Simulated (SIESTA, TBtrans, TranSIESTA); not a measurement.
# 4 layers of MgO(001) between Fe(100) leads: electron transport, part 2 of 6

The experiment to be met: epitaxial Fe/MgO/Fe(001) junctions reach 405 % at room temperature with 1.50 nm of MgO and 914 % at 3 K with 2.18 nm (Exceeding 400% tunnel magnetoresistance at room temperature in epitaxial Fe/MgO/Fe(001) junctions (2021), arXiv 2011.08739). Aim: the magnetoresistance of 4 layers of MgO(001) between Fe(100) leads. The current runs along the third cell vector; the first and last atoms are layers of the leads.

SIESTA 5.4.2, TranSIESTA 5.4.2 and TBtrans 5.4.2; PBE, numerical atomic orbitals (SZP), PseudoDojo norm-conserving files converted to PSML; Green functions with half-infinite leads (the session's first sound run).

So far. Step 2 (One principal layer of the lead): SIESTA lists orbital radii in bohr. The longest on the lead's atoms, 6.58 bohr, is 3.48 Å, so two such orbitals overlap up to 6.96 Å; the nearest atoms of layers two apart are 10.11 Å apart. The projectors of the pseudopotentials let the Hamiltonian reach a little farther than the overlap.

### 3. The junction at zero bias, case parallel

This step: PBE, numerical atomic orbitals (SZP), PseudoDojo norm-conserving files converted to PSML; open system by non-equilibrium Green functions (TranSIESTA 5.4.2).

Now the junction itself. A periodic cycle gives a start, then the density is found from Green functions with open boundaries, summed on a complex contour that starts below the deepest valence shell.

Input file DEV.fdf:

```
SystemLabel DEV
NumberOfAtoms 24
NumberOfSpecies 3
%block ChemicalSpeciesLabel
  1 26 Fe
  2 8 O
  3 12 Mg
%endblock ChemicalSpeciesLabel
LatticeConstant 1.0 Ang
%block LatticeVectors
  2.830000 0.000000 0.000000
  0.000000 2.830000 0.000000
  0.000000 0.000000 31.845000
%endblock LatticeVectors
AtomicCoordinatesFormat Ang
%block AtomicCoordinatesAndAtomicSpecies
  0.000000 0.000000 0.707500 1
  1.415000 1.415000 2.122500 1
  0.000000 0.000000 3.537500 1
  1.415000 1.415000 4.952500 1
  0.000000 0.000000 6.367500 1
  1.415000 1.415000 7.782500 1
  0.000000 0.000000 9.197500 1
  1.415000 1.415000 10.612500 1
  1.415000 1.415000 12.772500 2
  0.000000 0.000000 12.772500 3
  0.000000 0.000000 14.872500 2
  1.415000 1.415000 14.872500 3
  1.415000 1.415000 16.972500 2
  0.000000 0.000000 16.972500 3
  0.000000 0.000000 19.072500 2
  1.415000 1.415000 19.072500 3
  0.000000 0.000000 21.232500 1
  1.415000 1.415000 22.647500 1
  0.000000 0.000000 24.062500 1
  1.415000 1.415000 25.477500 1
  0.000000 0.000000 26.892500 1
  1.415000 1.415000 28.307500 1
  0.000000 0.000000 29.722500 1
  1.415000 1.415000 31.137500 1
%endblock AtomicCoordinatesAndAtomicSpecies
%block DM.InitSpin
  1 2.50
  2 2.50
  3 2.50
  4 2.50
  5 2.50
  6 2.50
  7 2.50
  8 2.50
  17 2.50
  18 2.50
  19 2.50
  20 2.50
  21 2.50
  22 2.50
  23 2.50
  24 2.50
%endblock DM.InitSpin
XC.Functional GGA
XC.Authors PBE
PAO.BasisSize SZP
PAO.EnergyShift 0.01 Ry
PAO.SplitNorm 0.15
Mesh.Cutoff 300 Ry
ElectronicTemperature 300 K
Spin polarized
MaxSCFIterations 200
SCF.MustConverge true
SCF.DM.Tolerance 0.002
SCF.H.Tolerance 0.03 eV
TS.SCF.DM.Tolerance 0.0001
TS.SCF.H.Tolerance 2.205e-04 Ry
SCF.Mixer.Method Pulay
SCF.Mixer.Weight 0.05
SCF.Mixer.History 10
WriteMullikenPop 1
%block kgrid.MonkhorstPack
  10 0 0 0.0
  0 10 0 0.0
  0 0 2 0.0
%endblock kgrid.MonkhorstPack
%block TS.Elecs
  Left
  Right
%endblock TS.Elecs
%block TS.Elec.Left
  HS ELEC.TSHS
  DM-init bulk
  chemical-potential Left
  semi-inf-direction -A3
  electrode-position 1
  bulk true
  Eta 0.0001 eV
  Out-of-core true
  tbt.Out-of-core false
%endblock TS.Elec.Left
%block TS.Elec.Right
  HS ELEC.TSHS
  DM-init bulk
  chemical-potential Right
  semi-inf-direction +A3
  electrode-position end -1
  bulk true
  Eta 0.0001 eV
  Out-of-core true
  tbt.Out-of-core false
%endblock TS.Elec.Right
%block TS.ChemPots
  Left
  Right
%endblock TS.ChemPots
%block TS.ChemPot.Left
  mu V/2
  contour.eq
    begin
      C-Left
      T-Left
    end
%endblock TS.ChemPot.Left
%block TS.Contour.C-Left
  part circle
  from -110.0 eV + V/2 to -10 kT + V/2
  points 40
  method g-legendre
%endblock TS.Contour.C-Left
%block TS.Contour.T-Left
  part tail
  from prev to inf
  points 10
  method g-fermi
%endblock TS.Contour.T-Left
%block TS.ChemPot.Right
  mu -V/2
  contour.eq
    begin
      C-Right
      T-Right
    end
%endblock TS.ChemPot.Right
%block TS.Contour.C-Right
  part circle
  from -110.0 eV - V/2 to -10 kT - V/2
  points 40
  method g-legendre
%endblock TS.Contour.C-Right
%block TS.Contour.T-Right
  part tail
  from prev to inf
  points 10
  method g-fermi
%endblock TS.Contour.T-Right
TS.Elecs.Neglect.Principal true
TS.Contours.Eq.Pole 2.5 eV
%block TS.Contours.nEq
  neq
%endblock TS.Contours.nEq
%block TS.Contour.nEq.neq
  part line
  from -|V|/2 - 5 kT to |V|/2 + 5 kT
  delta 0.02 eV
  method mid-rule
%endblock TS.Contour.nEq.neq
Diag.ParallelOverK true
SaveElectrostaticPotential true
DM.UseSaveDM true
SolutionMethod transiesta
TS.Voltage 0 eV
TS.SCF.dQ.Converge false
TS.Contours.nEq.Eta 0.005 eV
```

On the command line:

```sh
$ OMP_NUM_THREADS=1 mpirun -n 4 siesta DEV.fdf > parallel.scf0.out
```

The log of the run:

```text
[set-up: chosen lines alone; mixer, timer, moment and ruler lines and repeats of a warning are left out throughout]
                           *  WELCOME TO SIESTA  *
reinit: Reading from file DEV.fdf
reinit: System Label: DEV
Semicore shell(s) with  8 electrons included in the valence for Fe
Semicore shell(s) with  8 electrons included in the valence for Mg
# WARNING: This information might be incomplete!
siesta: System type = bulk
initatomlists: Number of atoms, orbitals, and projectors:     24   276   372
redata: Spin configuration                          = collinear
redata: Mesh Cutoff                                 =   300.0000 Ry
redata: Max. number of SCF Iter                     =      200
Total number of electrons:   320.000000
siesta: k-grid: Number of k-points = 116
Electrode: Left has very few k-points in the semi-infinite direction, at least 20 is recommended.
ts: Voltage                                         =    0.0000 Volts
ts: Electronic temperature                          =  300.000000 K
ts: Solution method                                 =    BTD
ts:           >> Electrodes <<
ts: >> Left
ts:   Semi-infinite direction for electrode         = negative wrt. E3
ts:   Chemical shift                                =    0.000000 eV
ts:   Electronic temperature                        =  300.000000 K
ts:   Bulk H, S in electrode region                 =    T
ts: >> Right
ts:   Semi-infinite direction for electrode         = positive wrt. E3
ts:   Chemical shift                                =    0.000000 eV
ts:   Electronic temperature                        =  300.000000 K
ts:   Bulk H, S in electrode region                 =    T
ts:            >> Residual contour <<
ts:    Number of poles                              =   16
ts:          >> Equilibrium contour <<
 Left principal cell is perfect!
 Right principal cell is perfect!
Attempting to read DM, EDM from TSDE file... Failed...
Attempting to read DM from file... Failed...
transiesta: Initialization run using siesta
InitMesh: MESH = 30 x 30 x 360 = 324000
InitMesh: Mesh cutoff (required, used) =   300.000   310.579 Ry
[...]
iscf     Eharris(eV)        E_KS(eV)     FreeEng(eV)     dDmax    Ef(eV) dHmax(eV)
   scf:    1   -62618.314745   -62775.509924   -62775.545742  0.898400 -2.090592 59.815467
   scf:    2   -57742.227678   -61193.502923   -61193.553148  0.445978 -3.139630604.518736
   scf:    3   -63184.228176   -62715.279660   -62715.323916  0.291708 -2.450332124.168841
   scf:    4   -62757.503703   -62737.275206   -62737.324670  0.029455 -2.462447108.846416
   scf:    5   -62682.423671   -62784.922807   -62784.955638  0.213347 -2.988062 67.669754
   scf:    6   -62781.806411   -62783.953943   -62783.987980  0.018690 -3.110688 75.706588
   scf:    7   -62625.579241   -62768.457627   -62768.501972  0.237876 -3.836463 77.334633
   scf:    8   -62781.637759   -62775.309440   -62775.356026  0.031033 -4.181981 73.317530
   scf:    9   -62813.786193   -62798.565651   -62798.616449  0.073584 -4.233220 51.778860
   scf:   10   -62748.143442   -62799.685623   -62799.716210  0.178779 -4.419871 44.270170
   scf:   11   -62816.296103   -62809.843183   -62809.879762  0.046509 -4.399165 22.593278
   scf:   12   -62813.740943   -62812.503039   -62812.546793  0.029441 -4.398645  7.928963
[... 43 further cycles ...]
ts-scf:   28   -79428.918355   -79428.902953   -79428.902953  0.000121 -4.334678  0.154097
ts-q:         D        E1        C1        E2        C2         dQ    Qup-Qdn
ts-q:   127.601    95.568     0.412    95.568     0.412 -0.685E-02  0.371E+02
ts-scf:   29   -79428.911667   -79428.907357   -79428.907357  0.000448 -4.334678  0.154884
ts-q:   127.593    95.568     0.421    95.568     0.421  0.195E-02  0.370E+02
ts-scf:   30   -79429.226861   -79429.064155   -79429.064155  0.002162 -4.334678  0.019931
ts-q:   127.594    95.568     0.419    95.568     0.419 -0.304E-03  0.370E+02
ts-scf:   31   -79428.972100   -79429.018915   -79429.018915  0.000437 -4.334678  0.028221
ts-q:   127.593    95.568     0.420    95.568     0.420  0.141E-02  0.370E+02
ts-scf:   32   -79429.075660   -79429.046708   -79429.046708  0.000355 -4.334678  0.010386
ts-q:   127.597    95.568     0.419    95.568     0.419  0.180E-02  0.370E+02
ts-scf:   33   -79429.061276   -79429.053839   -79429.053839  0.000872 -4.334678  0.021743
ts-q:   127.600    95.568     0.416    95.568     0.416  0.404E-03  0.370E+02
ts-scf:   34   -79428.993548   -79429.024160   -79429.024160  0.000700 -4.334678  0.011397
ts-q:   127.603    95.568     0.415    95.568     0.415  0.943E-03  0.371E+02
ts-scf:   35   -79429.052306   -79429.038034   -79429.038034  0.000738 -4.334678  0.006566
ts-q:   127.606    95.568     0.413    95.568     0.413  0.307E-03  0.371E+02
ts-scf:   36   -79429.015730   -79429.027091   -79429.027091  0.000573 -4.334678  0.011298
ts-q:   127.605    95.568     0.414    95.568     0.414  0.809E-03  0.371E+02
ts-scf:   37   -79429.043006   -79429.034877   -79429.034877  0.000119 -4.334678  0.001765
ts-q:   127.606    95.568     0.413    95.568     0.413  0.473E-03  0.371E+02
ts-scf:   38   -79429.023401   -79429.029253   -79429.029253  0.000213 -4.334678  0.007305
ts-q:   127.607    95.568     0.413    95.568     0.413  0.735E-03  0.371E+02
ts-scf:   39   -79429.039441   -79429.034257   -79429.034257  0.000095 -4.334678  0.001814
SCF Convergence by DM+H criterion
max |DM_out - DM_in|         :     0.0000951466
max |H_out - H_in|      (eV) :     0.0018142194
     Q(TS) - Q(dev)          :     0.0007353347
SCF cycle converged after 39 iterations
[...]
siesta: E_KS(eV) =           -62814.4246
[...]
Max    1.343256    constrained
[...]
Max    1.343256    constrained
[...]
transiesta: Charge distribution, target =    320.00000
Total charge                  [Q]  :    178.53624    141.46450    320.00074
Device                        [D]  :     69.31581     58.29085
Left                          [E1] :    54.21633     41.35127
Left                 / device [C1] :     0.28622      0.12701
Right                         [E2] :    54.21633     41.35127
Right                / device [C2] :     0.28622      0.12701
Other                         [O]  :      0.21532      0.21708
Excess charge                [dQ]  :  7.35335E-04
[...]
siesta: Final energy (eV):
siesta:  Band Struct. =  -11525.838312
siesta:       Kinetic =   30254.132287
siesta:       Hartree =   37249.756177
siesta:         Edftu =       0.000000
siesta:       Eso     =       0.000000
siesta:    Ext. field =       0.000000
siesta:         Exch. =   -8609.461424
siesta:         Corr. =    -496.901035
siesta:     Bulk bias =       0.000000
siesta:   Exch.-corr. =   -9106.362458
siesta:  Ion-electron = -106818.260542
siesta:       Ion-ion =  -14393.690105
siesta:       Ekinion =       0.000000
siesta: D3 dispersion =       0.000000
siesta:         Total =  -62814.424642
ts:         E-dN  =       0.000000
ts:     Band Stru =   -4582.100003
ts:       Kinetic =   11320.229865
ts:      Ion-elec = -104498.967736
ts:         Total =  -79429.034257
siesta:         Fermi =      -4.334678
siesta: Atomic forces (eV/Ang):
siesta:      1    0.000000    0.000000    0.001649
siesta:      2    0.000000    0.000000    0.004750
siesta:      3   -0.000000   -0.000000    0.000529
siesta:      4    0.000000    0.000000    0.027926
siesta:      5    0.000000    0.000000   -0.105674
siesta:      6   -0.000000    0.000000    0.166461
siesta:      7    0.000000   -0.000000    0.161263
siesta:      8   -0.000000   -0.000000   -0.618670
siesta:      9   -0.000000    0.000000    0.248770
siesta:     10    0.000000   -0.000000   -1.343256
siesta:     11   -0.000000    0.000000   -0.002809
siesta:     12    0.000000   -0.000000   -0.100084
siesta:     13   -0.000000    0.000000    0.003060
siesta:     14    0.000000   -0.000000    0.099404
siesta:     15   -0.000000    0.000000   -0.248482
siesta:     16    0.000000   -0.000000    1.343208
siesta:     17   -0.000000   -0.000000    0.618809
siesta:     18    0.000000   -0.000000   -0.161394
siesta:     19   -0.000000   -0.000000   -0.166349
siesta:     20    0.000000    0.000000    0.105665
siesta:     21    0.000000    0.000000   -0.027915
siesta:     22   -0.000000   -0.000000   -0.000507
siesta:     23   -0.000000    0.000000   -0.004728
siesta:     24    0.000000   -0.000000   -0.001628
siesta: ----------------------------------------
siesta:    Tot    0.000000    0.000000   -0.000000
[...]
WARNING: BASIS_ENTHALPY and BASIS_HARRIS_ENTHALPY files are deprecated. They will be removed in future releases.
[...]
Mulliken Atomic Populations:
Atom #   charge [q] valence [e]      Sz [e]  Species
     1     0.000000   16.000000    2.143884  Fe
     2     0.000000   16.000000    2.143884  Fe
     3     0.000010   15.999990    2.143853  Fe
     4    -0.000199   16.000199    2.143249  Fe
     5    -0.001479   16.001479    2.164429  Fe
     6     0.011247   15.988753    2.204488  Fe
     7    -0.100221   16.100221    2.552681  Fe
     8     0.194421   15.805579    3.074151  Fe
     9    -0.636236    6.636236    0.038143  O
    10     0.556490    9.443510   -0.082844  Mg
    11    -0.671457    6.671457    0.003001  O
    12     0.647049    9.352951    0.006950  Mg
    13    -0.671456    6.671456    0.003001  O
    14     0.647050    9.352950    0.006950  Mg
    15    -0.636232    6.636232    0.038143  O
    16     0.556490    9.443510   -0.082843  Mg
    17     0.194430   15.805570    3.074155  Fe
    18    -0.100221   16.100221    2.552678  Fe
    19     0.011248   15.988752    2.204488  Fe
    20    -0.001481   16.001481    2.164429  Fe
    21    -0.000199   16.000199    2.143249  Fe
    22     0.000010   15.999990    2.143853  Fe
    23    -0.000000   16.000000    2.143884  Fe
    24    -0.000000   16.000000    2.143884  Fe
-------------------------------------------
 Total    -0.000735               37.071742
[...]
Job completed
Job completed
```

Wall time 11 min (4 MPI ranks of Arm Neoverse V1, shared host); peak memory 1 GiB.

Numbers from this step:

| Property | Result |
| --- | --- |
| orbitals | 276 |
| excess charge of the open region | 7.35e-4 e |

Mulliken moment by atom:

| atom | Mulliken moment (μB) |
| --- | --- |
| Fe1 | 2.14 |
| Fe2 | 2.14 |
| Fe3 | 2.14 |
| Fe4 | 2.14 |
| Fe5 | 2.16 |
| Fe6 | 2.21 |
| Fe7 | 2.55 |
| Fe8 | 3.07 |
| O9 | 0.04 |
| Mg10 | -0.08 |
| O11 | 0.00 |
| Mg12 | 0.01 |
| O13 | 0.00 |
| Mg14 | 0.01 |
| O15 | 0.04 |
| Mg16 | -0.08 |
| Fe17 | 3.07 |
| Fe18 | 2.55 |
| Fe19 | 2.21 |
| Fe20 | 2.16 |
| Fe21 | 2.14 |
| Fe22 | 2.14 |
| Fe23 | 2.14 |
| Fe24 | 2.14 |

The open region is not held to a fixed charge; it ends 7.3e-4 electron over neutrality, which is small. The largest force on an atom between the electrode layers and over 3 Å from them is 1.3 eV/Å, so this geometry lies well off its minimum at this level.

(Part 2 of 6 ends here.)

[Logs are printed without paths, hosts, clocks, repeated set-up lines and the standing remarks that a program may print on its own settings, such as how far it seeks lower states.]

[Hosts, paths, dates, database ids (printed as entryN), source tags and the programs' standing remarks are cut or masked in the printed files.]

[The hand estimate by Mott's formula is printed only where it lies within 25 % of the full integral.]
